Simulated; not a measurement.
# MoSeS (model structure): convergence and level of theory in optics, part 2 of 2

How far do the settings move the optical read-outs of MoSeS (model structure)? The cell was made here by substitution or stacking, whether or not such a phase is known.

DFT, PBE, plane-wave PAW, default files, scalar-relativistic, independent-particle optical response without local fields.

So far. Step 4 (Uniaxial strain, x -2.0 %): The static polarisability goes from 7.98 to 7.79 Å, the least direct gap goes from 1.57 to 1.66 eV, the onset goes from 1.57 to 1.66 eV and the strongest peak goes from 2.92 to 3.06 eV, at 2.1 times the base run's time. Step 5 (Spin-orbit coupling): The static polarisability goes from 7.98 to 8.00 Å, the least direct gap goes from 1.57 to 1.47 eV, the onset goes from 1.57 to 1.47 eV and the strongest peak goes from 2.92 to 2.91 eV, at 5.3 times the base run's time.

### 6. Another setting tried

In this try the input is made faulty on purpose, to show what that does.

This step: DFT, PBE, plane-wave PAW, default files, scalar-relativistic, independent-particle optical response without local fields.

input.yaml reads:

```yaml
crystal:
  lattice:
    - [3.2512030372, 2.9e-09, 0.0]
    - [-1.6256015211, 2.8156244216, 0.0]
    - [0.0, 0.0, 30.2927842018]
  atoms:
    - { symbol: Mo, position: [0.0, 0.0, 0.313820832] }
    - { symbol: Se, position: [0.6666666667, 0.3333333333, 0.370071588] }
    - { symbol: S, position: [0.6666666667, 0.3333333333, 0.2633775242] }
  periodic: [true, true, false]
kpoints:
  mp_grid: { grid: [9, 9, 1] }
scf:
  occupations: { method: fixed }
  max_iter: 2
  convergence: { accept_max_iter: true }
hamiltonian:
  xc: pbe
  pseudopotentials: { kind: paw }
output:
  optics:
    e_range: [0, 12]
    de: 0.05
    sigma: 0.15
    nscf_kmesh: { grid: [18, 18, 1] }
    bands: { spectra_wanted_up_to: 12 }
```

Launch:

```console
dft run input.yaml --threads 4 --pin off --max-ram 8192MiB --backend cpu --events-out ev --progress --plain --runs-dir out
```

Numbers of over 12 decimals in the logs are rounded to 6 here.

Log:

```text
Warning: scf.convergence.dr2_threshold = 1e-7 eV is looser than 1e-11 eV, the default for `output.optics` on PAW and all-electron files, and scf.convergence.accept_max_iter lets an SCF close with it unmet: empty levels that such a close leaves unsettled move lines of the spectra; remove scf.convergence.accept_max_iter, and set scf.convergence.dr2_threshold to the tightest value that every SCF of the run reaches
settings of this run that can trade accuracy for cost: scf.convergence.accept_max_iter: true. Do not mix this run's numbers with those of runs without the same settings; the input reference describes each key
Engine: dft, x86_64-unknown-linux-gnu
Pseudopotentials: kind: paw
Pseudopotential: Mo, paw, valence charge 14, recommended cutoff 420 eV (normal), Mo.paw
Pseudopotential: Se, paw, valence charge 16, recommended cutoff 420 eV (normal), Se.paw
Pseudopotential: S, paw, valence charge 6, recommended cutoff 420 eV (normal), S.paw
Functional definition: PBE
  parameter kappa = 0.804
  parameter beta = 0.066725
  exchange = pbe_x(kappa = kappa, mu = beta*pi^2/3)
  correlation = pbe_c(beta = beta)
Crystal: 3 atoms, lattice volume = 277.305 Å³
Basis set: ecut = 420 eV, 5525 PW (Γ)
Bands: 22, of which v1, the nominal top of the filled ones, is band 18 counted from 1 (17 counted from 0)
Symmetry: 6 space group operations
Space group: P3m1 (ITA 156), of the structure as read, at distance tolerance 6.5e-5 Å
k-points: 12 of 81 (time reversal used)
Non-local potential: Mo, projectors of the file, l = 0: 3, l = 1: 2, l = 2: 2, l = 3: 1
Non-local potential: Se, projectors of the file, l = 0: 2, l = 1: 2, l = 2: 3, l = 3: 1
Non-local potential: S, projectors of the file, l = 0: 2, l = 1: 2, l = 2: 2
PAW form: soft (Blöchl's): semilocal exchange-correlation on the pseudo side does not see the compensation charge
PAW one-centre angular grid: Mo, 590 points (default); XC on 64 Gauss nodes
PAW one-centre angular grid: Se, 590 points (default); XC on 64 Gauss nodes
PAW one-centre angular grid: S, 110 points (default); XC on 64 Gauss nodes
Initial density: superposition of atomic densities (neutral atoms: chi_scale 0, normalization atom), corrected by the library's trained network
Initial wavefunctions: pseudopotential atomic-orbital guess
Functional: x = pbe(κ = 0.804, μ = 0.219515), c = pbe(β = 0.066725)
SCF iter   1: F=—  HF=-11329.497675 eV  |F-HF|=—  |Δ(HF+E_count)|=         —  Δρ=2.92e-3  dr2=1.42e-1  ethr=1.77e-3  ⟨swp⟩=14.2  Hψ=4154  notcnv=0
preconditioner: auto → Resta (q_TF=auto, 1.941 Å⁻¹)  ε∞=2.5  [insulator: Δε(μ)=1.519 eV  Ē_g=7.809 eV  n_scr=18 (ndim 8)  ℏωp=9.5 eV  f_vac=0.768  ε∞_Penn≈2.5  vacuum switching on, ρ_ref=4.4e-3 e/Å³]
SCF iter   2: F=-11329.157788 eV  HF=-11329.523304 eV  |F-HF|=3.66e-1  |Δ(HF+E_count)|=   2.56e-2  Δρ=3.70e-3  dr2=3.77e-1  ethr=3.95e-4  ⟨swp⟩=11.1  Hψ=2345  notcnv=0
stopped at the declared iteration budget: scf.max_iter = 2 spent with dr2 = 3.8e-1 eV against the standard gate 1.0e-7 eV (scf.convergence.accept_max_iter; the run is reported unconverged — every observable carries the unconverged density's error)
SCF 1 stopped at its iteration budget after 2 iterations (unconverged): F = -11329.157788 eV  dr2 = 3.77e-1
  greatest PAW one-centre occupation: 1.000 electrons in one spin orbital (limit 2), on the Se atom at site 1 (counted from 0), in its partial waves of l = 2
NSCF: frozen V_eff on 37 k-points
NSCF: frozen V_eff on 1 k-points
[...]
output.optics: what the bands over the 53 summed would add to eps1, eps2 and the energy-loss function is held between a lower and an upper bound (7 Lanczos steps). eps1, eps2 and their loss function (loss_summed_bands) are given on every row as the summed bands alone make them. Along an axis, on a row where the two bounds hold the loss function to about 1 % of the greater of itself and 0.5 % of |1/eps|, its cell (loss_completed) is given, with the completed eps1 and eps2 that it is formed of (a cell that is left empty reads nan in the table and null in the record). The two bounds hold it so along every axis on all 241 rows up to 12.000 eV. [rest of the remark cut]
SCF stopped at the declared iteration budget after 2 iterations (unconverged)
Free energy (F): -11329.157788 eV
Harris-Foulkes:  -11329.523304 eV  (|F-HF|=3.66e-1)
Internal energy: -11329.157788 eV  (E = F + TS)
E sigma→0 (E₀):  -11329.157788 eV
Fermi energy:    -5.709466 eV
--- Per-component energies (eV) ---
  E_band       = -1095.303882
  E_kinetic    = 667.332664
  E_local      = -81431.118739  (includes V_loc(G=0)·N_el)
  E_nonlocal   = -422.354563
  E_hartree    = 40209.592348
  E_xc         = -385.108869
  E_vxc        = -415.053365  (∫ρ·V_xc dr)
  E_paw        = -5714.540091  (= ΣΔE_a)
  E_vpaw       = 68.675116  (= ΣTr[D̂ρ^β])
  E_aug_tail   = -0.000558  (compensation charges beyond the density's cutoff)
  E_ewald      = 35747.040018
  E_smearing   = -0.000000  (= −TS)
  E_closure    = 0.000001  (closes the sum)
  Σ components = -11329.157788   (vs F -11329.157788, Δ=0.00e0)
--- Band table (eV; the first three rows and the last of 12) ---
  k-point 0: bands = [... 14 lower, -7.5005, -6.8595, -6.8595, -5.7522, -3.0018, -3.0018, -2.4227, -2.4227]
  k-point 1: bands = [... 14 lower, -7.9013, -7.0487, -6.6917, -5.8425, -3.2194, -3.0585, -2.9370, -2.4510]
  k-point 2: bands = [... 14 lower, -8.1192, -7.1282, -6.8910, -6.2659, -3.6937, -3.2717, -3.0580, -2.0659]
  k-point 11: bands = [... 14 lower, -9.1579, -8.5600, -7.7642, -5.7095, -4.1548, -2.8552, -2.3985, -1.1081]
  the weakly bound empty levels are not read free of the cell's end (unsolved_band_table)
settings of this run that can trade accuracy for cost: scf.convergence.accept_max_iter: true. Do not mix this run's numbers with those of runs without the same settings; the input reference describes each key
```

Elapsed: 41 s, on 4 threads of Intel Xeon Platinum 8259CL at 2.50GHz (Skylake/Cascade Lake), shared host; peak memory 1.5 GiB.

The run stopped without converging, so none of its numbers is a property of the system.

The fault put into the input: a ground state stopped after two or three iterations (scf.convergence = {"accept_max_iter": true}).

The cure is to go back to the base run's input.

### 7. Functional PBEsol

The cell stays as it is, so only the potential changes with the functional.

This step: DFT, PBEsol, plane-wave PAW, default files, scalar-relativistic, independent-particle optical response without local fields.

input.yaml, as its differences from that of step 6:

```diff
@@ -14,6 +14,4 @@
   occupations: { method: fixed }
-  max_iter: 2
-  convergence: { accept_max_iter: true }
 hamiltonian:
-  xc: pbe
+  xc: pbesol
   pseudopotentials: { kind: paw }
```

Log:

```text
[...]
Crystal: 3 atoms, lattice volume = 277.305 Å³
Basis set: ecut = 420 eV, 5525 PW (Γ)
Bands: 22, of which v1, the nominal top of the filled ones, is band 18 counted from 1 (17 counted from 0)
[...]
k-points: 12 of 81 (time reversal used)
[...]
SCF 1 converged in 14 iterations: F = -11209.015710 eV  dr2 = 3.89e-12
[...]
SCF converged after 14 iterations
Free energy (F): -11209.015710 eV
[...]
Fermi energy:    -5.691247 eV
[...]
(head of the table of spectra)
# eps_inf(xx yy zz) = 4.329386 4.329386 2.649288
# eps_inf_bands = all
# eps_inf_summed_bands(xx yy zz) = 4.310574 4.310574 2.632315
# eps_inf_completed(xx yy zz) = 4.329386 4.329386 2.649288
# k_sum = mesh_cells
# eps2_relative_error = 0.0005
# eps_inf_relative_error = 0.0040
# f_sum_n_eff(xx yy zz) = 20.318452 20.318452 20.597735 of n_electrons = 36.000000
# f_sum_n_eff_momentum_only(xx yy zz) = 20.128790 20.128790 20.339343
# n_bands = 53
# n_bands_set_by = photon_energy
# valid_up_to_ev = 16.124394
# evaluated_top_ev = 83.050000
# all_electron_strengths = true
# band_completion = completed
# lanczos_steps = 7
# wanted_up_to_ev = 12.000000
# change_inside_cells = 0.0003 (estimated)
```

Elapsed: 41 s, on 4 threads; peak memory 1.4 GiB; 2.6 min of CPU time.

This step gave:

* static polarisability along x: 8.026 Å
* onset (0.5 % absorbance, or the direct gap if higher): 1.569 eV
* strongest absorbance peak: 2.928 eV
* peak absorbance: 24.00 %
* least direct gap on the mesh: 1.569 eV
* bands summed: 53
* spectra valid up to: 16.12 eV
* program's estimate of the k-sum error in Im epsilon: 0.05 %
* electrons in the f-sum: 20.32

The absorbance of the free sheet has structure finer than the step of the table below, so its rows give means over 0.25 eV, whole bins alone (the curve runs from 0 to 12 eV). Peaks (eV: height): base run 2.900: 23.4, 3.550: 18.1, 4.850: 16.8, 5.850: 15.2, 10.100: 16.5; functional PBEsol 2.950: 23.9, 3.550: 18.1, 4.850: 16.9, 5.850: 15.3, 10.050: 16.4.

The runs together. Table of absorbance of the free sheet by photon energy; means over each step:

```
photon energy (eV)  base run (%)  functional PBEsol (%)
              1.00             0                      0
              1.25        0.0319                 0.0300
              1.50          1.43                   1.39
              1.75          4.37                   4.33
              2.00          5.34                   5.29
              2.25          10.5                   10.4
              2.50          17.4                   17.2
              2.75          18.9                   19.1
              3.00          20.9                   21.6
              3.25          14.9                   15.4
              3.50          17.4                   17.5
              3.75          16.5                   16.5
              4.00          17.4                   17.4
              4.25          16.0                   16.2
              4.50          13.3                   13.5
              4.75          15.6                   15.8
              5.00          15.3                   15.1
              5.25          12.5                   12.4
              5.50          14.3                   14.3
              5.75          14.8                   14.9
              6.00          15.0                   15.0
              6.25          12.1                   12.7
              6.50          10.4                   10.7
              6.75          7.92                   7.78
              7.00          7.66                   7.49
              7.25          8.12                   8.03
              7.50          6.30                   6.58
              7.75          3.92                   4.13
              8.00          4.89                   5.06
              8.25          6.38                   7.04
              8.50          7.69                   8.47
              8.75          8.10                   8.43
              9.00          8.47                   8.76
              9.25          9.44                   9.76
              9.50          10.5                   10.8
              9.75          12.8                   13.2
             10.00          15.9                   16.0
             10.25          16.2                   16.1
             10.50          15.3                   15.5
             10.75          14.8                   14.9
             11.00          14.2                   14.0
             11.25          13.8                   13.2
             11.50          12.3                   11.9
             11.75          11.3                   10.9
```

The static polarisability goes from 7.98 to 8.03 Å, the least direct gap stays at 1.57 eV, the onset stays at 1.57 eV and the strongest peak goes from 2.92 to 2.93 eV, at about the same cost.

### 8. Functional LDA

The geometry of step 3 again, with the functional changed.

This step: DFT, LDA, plane-wave PAW, default files, scalar-relativistic, independent-particle optical response without local fields.

input.yaml, as its differences from that of step 7:

```diff
@@ -15,3 +15,3 @@
 hamiltonian:
-  xc: pbesol
+  xc: lda
   pseudopotentials: { kind: paw }
```

Total energies of two functionals don't compare.

Log:

```text
[...]
Crystal: 3 atoms, lattice volume = 277.305 Å³
Basis set: ecut = 420 eV, 5525 PW (Γ)
Bands: 22, of which v1, the nominal top of the filled ones, is band 18 counted from 1 (17 counted from 0)
[...]
k-points: 12 of 81 (time reversal used)
[...]
SCF 1 converged in 13 iterations: F = -11098.017203 eV  dr2 = 6.24e-12
[...]
SCF converged after 13 iterations
Free energy (F): -11098.017203 eV
[...]
Fermi energy:    -5.895518 eV
[...]
(head of the table of spectra)
# eps_inf(xx yy zz) = 4.365506 4.365506 2.664897
# eps_inf_bands = all
# eps_inf_summed_bands(xx yy zz) = 4.346134 4.346134 2.647447
# eps_inf_completed(xx yy zz) = 4.365506 4.365506 2.664897
# k_sum = mesh_cells
# eps2_relative_error = 0.0005
# eps_inf_relative_error = 0.0039
# f_sum_n_eff(xx yy zz) = 20.243132 20.243132 20.522029 of n_electrons = 36.000000
# f_sum_n_eff_momentum_only(xx yy zz) = 20.114427 20.114427 20.324197
# n_bands = 52
# n_bands_set_by = photon_energy
# valid_up_to_ev = 15.765620
# evaluated_top_ev = 82.600000
# all_electron_strengths = true
# band_completion = completed
# lanczos_steps = 8
# wanted_up_to_ev = 12.000000
# change_inside_cells = 0.0004 (estimated)
```

Wall time 40 s (4 threads); peak memory 1.4 GiB.

This step gave:

* static polarisability along x: 8.113 Å
* onset (0.5 % absorbance, or the direct gap if higher): 1.566 eV
* strongest absorbance peak: 2.909 eV
* peak absorbance: 24.30 %
* least direct gap on the mesh: 1.566 eV
* bands summed: 52
* spectra valid up to: 15.77 eV
* electrons in the f-sum: 20.24

The absorbance of the free sheet has structure finer than the step of the table below, so its rows give means over 0.25 eV, whole bins alone (the curve runs from 0 to 12 eV). Peaks (eV: height): base run 2.900: 23.4, 3.550: 18.1, 4.850: 16.8, 5.850: 15.2, 10.100: 16.5; functional LDA 2.900: 24.3, 3.500: 18.0, 4.800: 16.9, 5.800: 15.3, 10.100: 16.5.

The runs together. The absorbance of the free sheet by photon energy; means over each step:

```
photon energy (eV)  base run (%)  functional LDA (%)
              1.00             0                   0
              1.25        0.0319              0.0322
              1.50          1.43                1.43
              1.75          4.37                4.35
              2.00          5.34                5.43
              2.25          10.5                11.2
              2.50          17.4                17.3
              2.75          18.9                19.7
              3.00          20.9                21.3
              3.25          14.9                15.4
              3.50          17.4                17.5
              3.75          16.5                16.3
              4.00          17.4                17.5
              4.25          16.0                16.0
              4.50          13.3                13.5
              4.75          15.6                16.1
              5.00          15.3                14.6
              5.25          12.5                12.6
              5.50          14.3                14.5
              5.75          14.8                15.0
              6.00          15.0                14.9
              6.25          12.1                12.2
              6.50          10.4                10.5
              6.75          7.92                7.29
              7.00          7.66                7.68
              7.25          8.12                7.99
              7.50          6.30                6.09
              7.75          3.92                4.30
              8.00          4.89                5.20
              8.25          6.38                7.38
              8.50          7.69                8.61
              8.75          8.10                8.06
              9.00          8.47                8.63
              9.25          9.44                9.50
              9.50          10.5                11.1
              9.75          12.8                13.4
             10.00          15.9                16.0
             10.25          16.2                16.2
             10.50          15.3                15.1
             10.75          14.8                14.1
             11.00          14.2                13.5
             11.25          13.8                13.2
             11.50          12.3                12.0
             11.75          11.3                10.6
```

The static polarisability goes from 7.98 to 8.11 Å, the least direct gap stays at 1.57 eV, the onset stays at 1.57 eV and the strongest peak goes from 2.92 to 2.91 eV, at about the same cost.

### 9. Runs side by side

Missteps, static runs and runs along another axis are left out of this table.

Times are for 4 threads of Intel Xeon Platinum 8259CL at 2.50GHz (Skylake/Cascade Lake), shared host. Results by setting:

```
no.                        run  static polarisability along x (Å)  onset (0.5 % absorbance, or the direct gap if higher) (eV)  strongest absorbance peak (eV)     time  memory (GiB)
  1                   spectrum                              7.977                                                       1.567                           2.922     47 s           1.4
  2  uniaxial strain, x -2.0 %                              7.786                                                       1.658                           3.064     98 s           2.2
  3        spin-orbit coupling                              7.995                                                       1.472                           2.912  4.1 min           2.9
  4          functional PBEsol                              8.026                                                       1.569                           2.928     41 s           1.4
  5             functional LDA                              8.113                                                       1.566                           2.909     40 s           1.4
```

### 10. Outcome

```
static polarisability along x                         : 7.98 Å
onset (0.5 % absorbance, or the direct gap if higher) : 1.57 eV
strongest absorbance peak                             : 2.92 eV
peak absorbance                                       : 23.5 %
```

In words: The static polarisability, missteps apart, moves most in “uniaxial strain, x -2.0 %” (-2 %) and “functional LDA” (+2 %). It changes by under 1 % in “functional PBEsol” and “spin-orbit coupling”. Lines 0.15 eV wide carry a tail of absorption under the direct gap, past the threshold already at 1.43 eV. Across the runs of step 9 the static polarisability along x runs from 7.79 Å (uniaxial strain, x -2.0 %) to 8.11 Å (functional LDA), while the wall time spans a factor of 6.1. Excitons and phonon-assisted transitions are missing, and so are local fields; PBE gaps are as a rule too small, which pulls the onset down and the polarisability up. In the base run ε includes the program's bounded estimate of what the bands above those summed add. In the base run the cell is 30.3 Å high, and the in-plane polarisability is (ε − 1) times that height over 4π; a run in another cell uses its own height.

[Logs are printed without paths, hosts, clocks, repeated set-up lines and the standing remarks that a program may print on its own settings, such as how far it seeks lower states.]

[Hosts, paths, dates, database ids (printed as entryN), source tags and the programs' standing remarks are cut or masked in the printed files.]
